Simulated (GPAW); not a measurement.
MgTe (P6_3mc): refractive index against wavelength

The refractive index of MgTe (P6_3mc) along x below the direct gap (2.33 eV on the mesh) is read from one computed spectrum, n = √(Re ε). x, y and z are the Cartesian axes of the input cell.

Cell: a, b, c = 4.520, 4.520, 7.330 Å (primitive vectors), 4 atoms.

Method: GPAW 26.7.0, LDA, RPA, k-mesh 12×12×6, local fields up to 30 eV, Lorentzian half width 0.2 eV.

Launch of the response step: `OMP_NUM_THREADS=1 python df.py`. The run took 14.4 min, its band step included, on 1 thread of Arm Neoverse V1, with other jobs on the host.

```
wavelength (nm)  photon energy E (eV)       n
           3000                 0.413  2.2909
           2000                 0.620  2.2991
           1550                 0.800  2.3093
           1310                 0.946  2.3196
           1064                 1.165  2.3391
            850                 1.459       ?
```

In the single-oscillator model n² − 1 = E₀E_d/(E₀² − E²), so 1/(n² − 1) = E₀/E_d − E²/(E₀E_d) is linear in E².

Working, on the rows shown:

| x = E² (eV²) | y = 1/(n² − 1) |
| --- | --- |
| 0.170801 | 0.235393 |
| 0.384302 | 0.233325 |
| 0.639837 | 0.230794 |
| 0.895757 | 0.228282 |
| 1.35784 | 0.223644 |

Means: x̄ = 0.68971, ȳ = 0.23029. Σ(x − x̄)(y − ȳ) = -0.008454, Σ(x − x̄)² = 0.8539. Slope = -0.008454 / 0.8539 = -0.009901; intercept = ȳ − slope · x̄ = 0.23712. Turned back into n, the line misses the rows shown by at most 0.00014.

Fill in the last column of the withheld row.

At x = 2.1276 the line gives y = 0.21605, that is 2.3725. The run gave 2.3736, so the extrapolation is off by 0.0011, 1.4 % of the range in the table.

Refitted with all rows, the slope is -0.01002 and the intercept 0.23718. These give E₀ = √(intercept/−slope) = 4.87 eV and E_d = E₀/intercept = 20.5 eV; E₀ is 2.1 times the direct gap. The electronic limit at long wavelengths, without lattice vibrations, is n = √(1 + 1/intercept) = 2.284. Excitons are left out; LDA gaps are as a rule too small. The values come from a sum over the points of one k-mesh and carry its error, which grows as the direct gap shrinks. Spin-orbit coupling is left out.

[Logs are printed without paths, hosts, clocks, repeated set-up lines and the standing remarks that a program may print on its own settings, such as how far it seeks lower states.]
